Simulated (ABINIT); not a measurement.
**GaAs (F-43m): a self-consistent loop beyond G0W0, cycle by cycle**

How far does self-consistency move the gap of GaAs (F-43m)?

Method: PBE and many-body steps on it, plane waves, in ABINIT 10.8.3.

**What was measured.**

- Gap 1.51 eV: band-edge emission energy from PL (direct gap at Gamma); photoluminescence, 633 nm excitation; 77 K; bulk crystal (MBE GaAs matrix around a thin InAs wetting layer on semi-insulating GaAs (100)) (“Photoluminescence of InAs/GaAs quantum dots under direct two-photon excitation”, 2020, pmc:7331710).

- Gap 1.412 ± 0.01 eV: direct gap E0 at Gamma from ellipsometry; variable-angle spectroscopic ellipsometry, parametric critical-point fit; 300 K; bulk crystal (semi-insulating GaAs(001) reference substrate with native oxide) (“Evidence of valence band perturbations in GaAsN/GaAs(001): A combined variable-angle spectroscopic ellipsometry and modulated photoreflectance investigation”, 2008, arxiv:0805.2212).

- Gap 1.42 eV: fundamental direct gap E0 at Gamma, seen as sharp points in Psi and Delta; spectroscopic ellipsometry; 300 K; bulk crystal (semi-insulating GaAs (100) substrate) (“Ellipsometric study of the Electronic Structure of GaMnAs and LT-GaAs”, 2004, arxiv:cond-mat/0404304).

- Gap 1.418 ± 0.005 eV: direct gap E0 at Gamma from PR; modulated photoreflectance, low-field lineshape fit; 300 K; bulk crystal (semi-insulating GaAs(001) reference substrate) (“Evidence of valence band perturbations in GaAsN/GaAs(001): A combined variable-angle spectroscopic ellipsometry and modulated photoreflectance investigation”, 2008, arxiv:0805.2212).

### Step 1. The structure

It takes space group F-43m (No. 216, cubic). Conventional cell: a = 5.654 Å, b = 5.654 Å, c = 5.654 Å, α = 90.00°, β = 90.00°, γ = 90.00°. Ga has 4 As at 2.45 Å nearest. As has 4 Ga at 2.45 Å nearest. Farther neighbours are not listed.

The cell and positions come from the Crystallography Open Database and are kept as given unless a step says otherwise.

### Step 2. Empty states on the mesh, 4×4×4 mesh, 148 bands

This step: ABINIT 10.8.3; DFT, PBE, plane waves, norm-conserving pseudopotentials.

The sums over transitions need many empty states on a uniform mesh; this step solves for them.

run.abi reads:

```
acell 3*1.0 Angstrom
rprim 
  0.000000000000 2.826850000000 2.826850000000
  2.826850000000 0.000000000000 2.826850000000
  2.826850000000 2.826850000000 0.000000000000
ntypat 2
znucl 31 33
natom 2
typat 1 2
xred 
  0.000000000000 0.000000000000 0.000000000000
  0.250000000000 0.250000000000 0.250000000000
pp_dirpath "pseudos"
pseudos "Ga.upf, As.upf"
ecut 45
ngkpt 4 4 4
nshiftk 1
shiftk 0 0 0
kptopt 1
chksymbreak 0
irdden 1
istwfk *1
nband 148
prtvol 0
optdriver 6
gwr_task "HDIAGO"
paral_kgb 0
occopt 1
indata_prefix "in"
outdata_prefix "out"
tmpdata_prefix "tmp"
```

The run is started by

```bash
OMP_NUM_THREADS=1 mpirun -n 8 abinit run.abi > log
```

The log of the run:

```text
.Version 10.8.3 of ABINIT. v10.8.2 released Aug 2026.

 Symmetries : space group F-4 3 m (#216); Bravais cF (face-center cubic)
[... echo of the input left out ...]
== DATASET  1 ==================================================================
-   mpi_nproc: 8, omp_nthreads: 1 (-1 if OMP is not activated)

--- !DatasetInfo
iteration_state: {dtset: 1, }
dimensions: {natom: 2, nkpt: 8, mband: 148, nsppol: 1, nspinor: 1, nspden: 1, mpw: 4477, }
cutoff_energies: {ecut:  45.0, pawecutdg:  -1.0, }
[...]
Direct band gap semiconductor
 Fundamental gap:     0.508 (eV)
   VBM:     5.666 (eV) at k: [ 0.0000E+00,  0.0000E+00,  0.0000E+00]
   CBM:     6.174 (eV) at k: [ 0.0000E+00,  0.0000E+00,  0.0000E+00]
 Direct gap:         0.508 (eV) at k: [ 0.0000E+00,  0.0000E+00,  0.0000E+00]

== END DATASET(S) ==============================================================
================================================================================

 -outvars: echo values of variables after computation  --------
           etotal      0.0000000000E+00
            nband         148
             nkpt           8
          spgroup         216
 [... the other variables as echoed above ...]

 Calculation completed.
```

Run time: 1.8 min. Hardware: 8 MPI ranks of Arm Neoverse N1, shared host; peak memory 8.7 GiB; 14 min of CPU time.

This step gave:

| Item | Value |
| --- | --- |
| gap | 0.5078 eV |
| k of the valence top | 0, 0, 0 |
| k of the conduction bottom | 0, 0, 0 |
| least direct gap | 0.5078 eV |
| k points computed | 8 |
| lowest point of the top converged band, above the valence top | 97.4028 eV |

On this mesh the gap is 0.508 eV.

The density comes from a self-consistent run that is not shown.

### Step 3. Screening, 4×4×4 mesh, 140 bands, screening to 163.3 eV

The RPA dielectric matrix is built and inverted for each q.

This step: RPA screening on PBE, plane waves, norm-conserving pseudopotentials.

run.abi: that of step 2 with these lines changed.

```diff
@@ -20,10 +20,11 @@
 chksymbreak 0
-irdden 1
 istwfk *1
-nband 148
-prtvol 0
-optdriver 6
-gwr_task "HDIAGO"
-paral_kgb 0
 occopt 1
+irdwfk 1
+optdriver 3
+nband 140
+ecuteps 6
+inclvkb 2
+awtr 1
+symchi 1
 indata_prefix "in"
```

The log of the run:

```text
.Version 10.8.3 of ABINIT. v10.8.2 released Aug 2026.

 Symmetries : space group F-4 3 m (#216); Bravais cF (face-center cubic)
[... echo of the input left out ...]
== DATASET  1 ==================================================================
-   mpi_nproc: 8, omp_nthreads: 1 (-1 if OMP is not activated)

--- !DatasetInfo
iteration_state: {dtset: 1, }
dimensions: {natom: 2, nkpt: 8, mband: 140, nsppol: 1, nspinor: 1, nspden: 1, mpw: 4477, }
cutoff_energies: {ecut:  45.0, pawecutdg:  -1.0, }
electrons: {nelect:   4.40000000E+01, charge:   0.00000000E+00, occopt:   1.00000000E+00, tsmear:   1.00000000E-02, }

 SCREENING: Calculation of the susceptibility and dielectric matrices

 Based on a program developped by R.W. Godby, V. Olevano, G. Onida, and L. Reining.
 Incorporated in ABINIT by V. Olevano, G.-M. Rignanese, and M. Torrent.
.Using double precision arithmetic ; gwpc =  8

[... cell and pseudopotentials left out ...]
--------------------------------------------------------------------------------

 ==== K-mesh for the wavefunctions ====
 Number of points in the irreducible wedge :     8
[... list of points left out ...]
 Together with 24 symmetry operations and time-reversal symmetry
 yields    64 points in the full Brillouin Zone.

 ==== Q-mesh for the screening function ====
 Number of points in the irreducible wedge :     8
[... list of points left out ...]
 Together with 24 symmetry operations and time-reversal symmetry
 yields    64 points in the full Brillouin Zone.

 setmesh: FFT mesh size selected  =    32x   32x   32
          total number of points  =        32768

 vcoul_init : cutoff-mode = AUXILIARY_FUNCTION
 q-points for optical limit:   1
     1)      0.000010    0.000020    0.000030

- screening: taking advantage of time-reversal symmetry
- Maximum band index for partially occupied states nbvw = 22
- Remaining bands to be divided among processors   nbcw = 118
- Number of bands treated by each node ~14

 Number of electrons calculated from density =   44.0000; Expected =   44.0000
 average of density, n =  0.144317
 r_s =    1.1827
 omega_plasma =   36.6450 [eV]

 calculating chi0 at frequencies [eV] :
  1    0.000000E+00    0.000000E+00
  2    0.000000E+00    3.664498E+01

--------------------------------------------------------------------------------
  q-point number  1        q = ( 0.000000, 0.000000, 0.000000) [r.l.u.]
--------------------------------------------------------------------------------
[... chi0 elements left out ...]
 For q-point:  0.000010 0.000020 0.000030
  dielectric constant = 140.7760
  dielectric constant without local fields = 149.5688

  Average fulfillment of the sum rule on Im[epsilon] for q-point    1 :     39.85  [%]
[... wings left out ...]
  q-point number  2        q = ( 0.250000, 0.000000, 0.000000) [r.l.u.]
--------------------------------------------------------------------------------
[... chi0 elements left out ...]
  Average fulfillment of the sum rule on Im[epsilon] for q-point    2 :     46.18  [%]

 [... 6 further q-points ...]
```

The job ended after 65 s (8 MPI ranks; peak memory 2 GiB; 8.7 min of CPU time).

This step gave:

```yaml
eps_infinity_with_local_fields_on_this_mesh_along_the_program_s_q_direction: 140.8
the_same_without_local_fields: 149.6
plasma_frequency: 36.65 eV
plane_waves_in_the_screening_matrix: 181
```

Local fields lower ε∞ by 6 %. The value itself is an artefact of the mesh, where one narrow direct gap carries too much weight.

### Step 4. G0W0

The self-energy is evaluated for the states that the input lists, and the levels follow from it, in one-shot runs by the linearised quasiparticle equation.

This step: G0W0 on PBE, plane waves, norm-conserving pseudopotentials.

run.abi: that of step 3 with these lines changed.

```diff
@@ -23,8 +23,15 @@
 irdwfk 1
-optdriver 3
+optdriver 4
 nband 140
+gwcalctyp 0
+ecutsigx 45
+symsigma 1
+nkptgw 1
+kptgw 
+  0.0000000000 0.0000000000 0.0000000000
+bdgw 
+  20 26
 ecuteps 6
-inclvkb 2
-awtr 1
-symchi 1
+irdscr 1
+ppmodel 1
 indata_prefix "in"
```

The log of the run:

```text
.Version 10.8.3 of ABINIT. v10.8.2 released Aug 2026.

 Symmetries : space group F-4 3 m (#216); Bravais cF (face-center cubic)
[... echo of the input left out ...]
== DATASET  1 ==================================================================
-   mpi_nproc: 8, omp_nthreads: 1 (-1 if OMP is not activated)

--- !DatasetInfo
iteration_state: {dtset: 1, }
dimensions: {natom: 2, nkpt: 8, mband: 140, nsppol: 1, nspinor: 1, nspden: 1, mpw: 4477, }
cutoff_energies: {ecut:  45.0, pawecutdg:  -1.0, }
electrons: {nelect:   4.40000000E+01, charge:   0.00000000E+00, occopt:   1.00000000E+00, tsmear:   1.00000000E-02, }

 SIGMA: Calculation of the GW corrections

 Based on a program developped by R.W. Godby, V. Olevano, G. Onida, and L. Reining.
 Incorporated in ABINIT by V. Olevano, G.-M. Rignanese, and M. Torrent.
.Using double precision arithmetic ; gwpc =  8

[... cell and pseudopotentials left out ...]
--------------------------------------------------------------------------------

 ==== K-mesh for the wavefunctions ====
 Number of points in the irreducible wedge :     8
[... list of points left out ...]
 Together with 24 symmetry operations and time-reversal symmetry
 yields    64 points in the full Brillouin Zone.

 ==== Q-mesh for screening function ====
 Number of points in the irreducible wedge :     8
[... list of points left out ...]
 Together with 24 symmetry operations and time-reversal symmetry
 yields    64 points in the full Brillouin Zone.

 vcoul_init : cutoff-mode = AUXILIARY_FUNCTION
 q-points for optical limit:   1
     1)      0.000010    0.000020    0.000030
 setmesh: FFT mesh size selected  =    45x   45x   45
          total number of points  =        91125

 Number of electrons calculated from density =   44.0000; Expected =   44.0000
 average of density, n =  0.144317
 r_s =    1.1827
 omega_plasma =   36.6450 [eV]

 === KS Band Gaps ===
  >>>> For spin  1
   Minimum direct gap =   0.5078 [eV], located at k-point      :   0.0000  0.0000  0.0000
   Fundamental gap    =   0.5078 [eV], Top of valence bands at :   0.0000  0.0000  0.0000
                                       Bottom of conduction at :   0.0000  0.0000  0.0000
 SIGMA fundamental parameters:
 PLASMON POLE MODEL  1
 number of plane-waves for SigmaX                 4477
 number of plane-waves for SigmaC and W            181
 number of plane-waves for wavefunctions          4477
 number of bands                                   140
 number of independent spin polarizations            1
 number of spinorial components                      1
 number of k-points in IBZ                           8
 number of q-points in IBZ                           8
 number of symmetry operations                      24
 number of k-points in BZ                           64
 number of q-points in BZ                           64
 number of frequencies for dSigma/dE                 9
 frequency step for dSigma/dE [eV]                0.25
 number of omega for Sigma on real axis              0
 max omega for Sigma on real axis  [eV]           0.00
 zcut for avoiding poles [eV]                     0.10

 EPSILON^-1 parameters (SCR file):
 dimension of the eps^-1 matrix on file            181
 dimension of the eps^-1 matrix used               181
 number of plane-waves for wavefunctions          4477
 number of bands                                   140
 number of q-points in IBZ                           8
 number of frequencies                               2
 number of real frequencies                          1
 number of imag frequencies                          1

 matrix elements of self-energy operator (all in [eV])

 Perturbative Calculation

--- !SelfEnergy_ee
iteration_state: {dtset: 1, }
kpoint     : [   0.000,    0.000,    0.000, ]
spin       : 1
KS_gap     :    0.508
QP_gap     :    1.126
Delta_QP_KS:    0.618
data: !SigmaeeData |
     Band     E0 <VxcDFT>   SigX SigC(E0)      Z dSigC/dE  Sig(E)    E-E0       E
       20   5.666 -14.357 -16.013   1.108   0.800  -0.251 -14.795  -0.438   5.228
       21   5.666 -14.357 -16.013   1.108   0.800  -0.251 -14.795  -0.438   5.228
       22   5.666 -14.357 -16.013   1.108   0.800  -0.251 -14.795  -0.438   5.228
       23   6.174 -14.700 -10.607  -3.868   0.803  -0.245 -14.520   0.180   6.354
       24   9.403 -11.528  -7.015  -4.391   0.803  -0.245 -11.430   0.098   9.501
       25   9.403 -11.528  -7.015  -4.391   0.803  -0.245 -11.430   0.098   9.501
       26   9.403 -11.528  -7.015  -4.391   0.803  -0.245 -11.430   0.098   9.501

== END DATASET(S) ==============================================================
================================================================================

 -outvars: echo values of variables after computation  --------
           etotal      0.0000000000E+00
            nband         140
             nkpt           8
          spgroup         216
 [... the other variables as echoed above ...]

 Calculation completed.
```

Run time: 8.2 s. Hardware: 8 MPI ranks; peak memory 1.1 GiB.

This step gave:

```
G0W0 gap on the points computed              : 1.126 eV
starting gap on the mesh                     : 0.5078 eV
k of the valence top                         : 0, 0, 0
k of the conduction bottom                   : 0, 0, 0
Z at the valence top                         : 0.8
Z at the conduction bottom                   : 0.803
least direct G0W0 gap on the computed points : 1.126 eV
```

The gap on the mesh goes from 0.51 eV to 1.13 eV, a correction of +0.62 eV.

### Step 5. evGW0, cycle 1

This step: evGW0 on PBE, plane waves, norm-conserving pseudopotentials.

run.abi: that of step 4 with these lines changed.

```diff
@@ -25,9 +25,23 @@
 nband 140
-gwcalctyp 0
+gwcalctyp 10
 ecutsigx 45
 symsigma 1
-nkptgw 1
+nkptgw 8
 kptgw 
   0.0000000000 0.0000000000 0.0000000000
+  0.2500000000 0.0000000000 0.0000000000
+  0.5000000000 0.0000000000 0.0000000000
+  0.2500000000 0.2500000000 0.0000000000
+  0.5000000000 0.2500000000 0.0000000000
+  -0.2500000000 0.2500000000 0.0000000000
+  0.5000000000 0.5000000000 0.0000000000
+  -0.2500000000 0.5000000000 0.2500000000
 bdgw 
+  20 26
+  20 26
+  20 26
+  20 26
+  20 26
+  20 26
+  20 26
   20 26
```

The log of the run:

```text
.Version 10.8.3 of ABINIT. v10.8.2 released Aug 2026.

 Symmetries : space group F-4 3 m (#216); Bravais cF (face-center cubic)
[... echo of the input left out ...]
== DATASET  1 ==================================================================
-   mpi_nproc: 8, omp_nthreads: 1 (-1 if OMP is not activated)

--- !DatasetInfo
iteration_state: {dtset: 1, }
dimensions: {natom: 2, nkpt: 8, mband: 140, nsppol: 1, nspinor: 1, nspden: 1, mpw: 4477, }
cutoff_energies: {ecut:  45.0, pawecutdg:  -1.0, }
electrons: {nelect:   4.40000000E+01, charge:   0.00000000E+00, occopt:   1.00000000E+00, tsmear:   1.00000000E-02, }

 SIGMA: Calculation of the GW corrections

 Based on a program developped by R.W. Godby, V. Olevano, G. Onida, and L. Reining.
 Incorporated in ABINIT by V. Olevano, G.-M. Rignanese, and M. Torrent.
.Using double precision arithmetic ; gwpc =  8

[... cell and pseudopotentials left out ...]
--------------------------------------------------------------------------------

 ==== K-mesh for the wavefunctions ====
 Number of points in the irreducible wedge :     8
[... list of points left out ...]
 Together with 24 symmetry operations and time-reversal symmetry
 yields    64 points in the full Brillouin Zone.

 ==== Q-mesh for screening function ====
 Number of points in the irreducible wedge :     8
[... list of points left out ...]
 Together with 24 symmetry operations and time-reversal symmetry
 yields    64 points in the full Brillouin Zone.

 vcoul_init : cutoff-mode = AUXILIARY_FUNCTION
 q-points for optical limit:   1
     1)      0.000010    0.000020    0.000030
 setmesh: FFT mesh size selected  =    45x   45x   45
          total number of points  =        91125

 Number of electrons calculated from density =   44.0000; Expected =   44.0000
[...]
spin       : 1
KS_gap     :    4.146
QP_gap     :    4.614
Delta_QP_KS:    0.468
data: !SigmaeeData |
     Band     E_DFT   <VxcDFT>   E(N-1)  <Hhartree>   SigX  SigC[E(N-1)]    Z     dSigC/dE  Sig[E(N)]  DeltaE  E(N)_pert E(N)_diago
[...]
--- !SelfEnergy_ee
iteration_state: {dtset: 1, }
kpoint     : [  -0.250,    0.500,    0.250, ]
spin       : 1
KS_gap     :    7.962
QP_gap     :    8.928
Delta_QP_KS:    0.966
data: !SigmaeeData |
     Band     E_DFT   <VxcDFT>   E(N-1)  <Hhartree>   SigX  SigC[E(N-1)]    Z     dSigC/dE  Sig[E(N)]  DeltaE  E(N)_pert E(N)_diago
[...]
25    11.082   -11.668    11.082    22.750    -6.525    -5.000     0.794    -0.259   -11.554     0.114    11.196    11.226
       26    11.720   -10.363    11.720    22.083    -5.657    -4.773     0.804    -0.243   -10.417    -0.053    11.666    11.653

 New Fermi energy :        2.116067E-01 Ha ,    5.758112E+00 eV

 === QP Band Gaps ===
  >>>> For spin  1
   Minimum direct gap =   1.2800 [eV], located at k-point      :   0.0000  0.0000  0.0000
   Fundamental gap    =   1.2800 [eV], Top of valence bands at :   0.0000  0.0000  0.0000
                                       Bottom of conduction at :   0.0000  0.0000  0.0000

 writing QP data on file : out_QPS

 Convergence of QP corrections
 >>>>> For spin  1 <<<<<
.  kptgw no:  1; Maximum DeltaE = ( -11.803  -0.000) for band index:  2
.  kptgw no:  2; Maximum DeltaE = ( -10.055  -0.000) for band index:  1
.  kptgw no:  3; Maximum DeltaE = ( -13.293  -0.000) for band index:  1
[...]
.  kptgw no:  7; Maximum DeltaE = (  -0.564   0.000) for band index:  1
.  kptgw no:  8; Maximum DeltaE = (  -0.040  -0.000) for band index:  2

== END DATASET(S) ==============================================================
================================================================================

 -outvars: echo values of variables after computation  --------
           etotal      0.0000000000E+00
            nband         140
             nkpt           8
          spgroup         216
 [... the other variables as echoed above ...]

 Calculation completed.
```

Elapsed: 80 s, on 8 MPI ranks; peak memory 1.9 GiB.

Numbers from this step:

```
quasiparticle gap on the mesh                         : 1.280 eV
gap of the density functional on the mesh             : 0.5078 eV
k of the valence top                                  : 0, 0, 0
k of the conduction bottom                            : 0, 0, 0
Z at the valence top                                  : 0.8
Z at the conduction bottom                            : 0.803
least direct quasiparticle gap on the computed points : 1.280 eV
```

Against G0W0 in ABINIT (4×4×4 mesh, 140 bands, screening to 163.3 eV, Godby-Needs plasmon pole), the gap moves by +0.154 eV. This first cycle still uses the starting levels; it takes the full correction, at all points of the mesh, and its linearised value is 1.126 eV.

### Step 6. evGW0, cycle 2

The corrected levels of the last cycle go back in.

run.abi: that of step 5 with these lines changed.

```diff
@@ -50,2 +50,3 @@
 ppmodel 1
+irdqps 1
 indata_prefix "in"
```

The log of the run:

```text
.Version 10.8.3 of ABINIT. v10.8.2 released Aug 2026.

 Symmetries : space group F-4 3 m (#216); Bravais cF (face-center cubic)
[... echo of the input left out ...]
== DATASET  1 ==================================================================
-   mpi_nproc: 8, omp_nthreads: 1 (-1 if OMP is not activated)

--- !DatasetInfo
iteration_state: {dtset: 1, }
dimensions: {natom: 2, nkpt: 8, mband: 140, nsppol: 1, nspinor: 1, nspden: 1, mpw: 4477, }
cutoff_energies: {ecut:  45.0, pawecutdg:  -1.0, }
[...]
.  kptgw no:  3; Maximum DeltaE = ( -11.021   0.000) for band index:  1
[...]
.  kptgw no:  7; Maximum DeltaE = (   0.046  -0.000) for band index:  1
.  kptgw no:  8; Maximum DeltaE = (   0.051   0.000) for band index:  1

== END DATASET(S) ==============================================================
================================================================================

 -outvars: echo values of variables after computation  --------
           etotal      0.0000000000E+00
            nband         140
             nkpt           8
          spgroup         216
 [... the other variables as echoed above ...]

 Calculation completed.
```

Elapsed: 80 s, on 8 MPI ranks; peak memory 1.9 GiB.

This step gave:

* quasiparticle gap on the mesh: 1.182 eV
* gap of the density functional on the mesh: 0.5078 eV
* k of the valence top: 0, 0, 0
* k of the conduction bottom: 0, 0, 0
* least direct quasiparticle gap on the computed points: 1.182 eV

Against the cycle before, the gap moves by −0.098 eV.

(Continued in part 2 of 3.)

[Paths, hosts, dates, memory and timing lines, banners, echoed tables and standing remarks are left out of the program output.]

[Logs are printed without paths, hosts, clocks, repeated set-up lines and the standing remarks that a program may print on its own settings, such as how far it seeks lower states.]

[Runs of the session that timed out or met a known fault of the program may be left out.]

[Hosts, paths, dates, database ids (printed as entryN), source tags and the programs' standing remarks are cut or masked in the printed files.]

[G0W0 gaps are taken among the corrected bands and points alone; a level outside them can change the order at an edge.]

[Where the unnamed code stands beside ABINIT at settings called matched, ABINIT's density can come from a denser mesh and the files from another edition; pairs whose starting gaps differed by over 0.03 eV were left out, so agreement reads better than it is.]
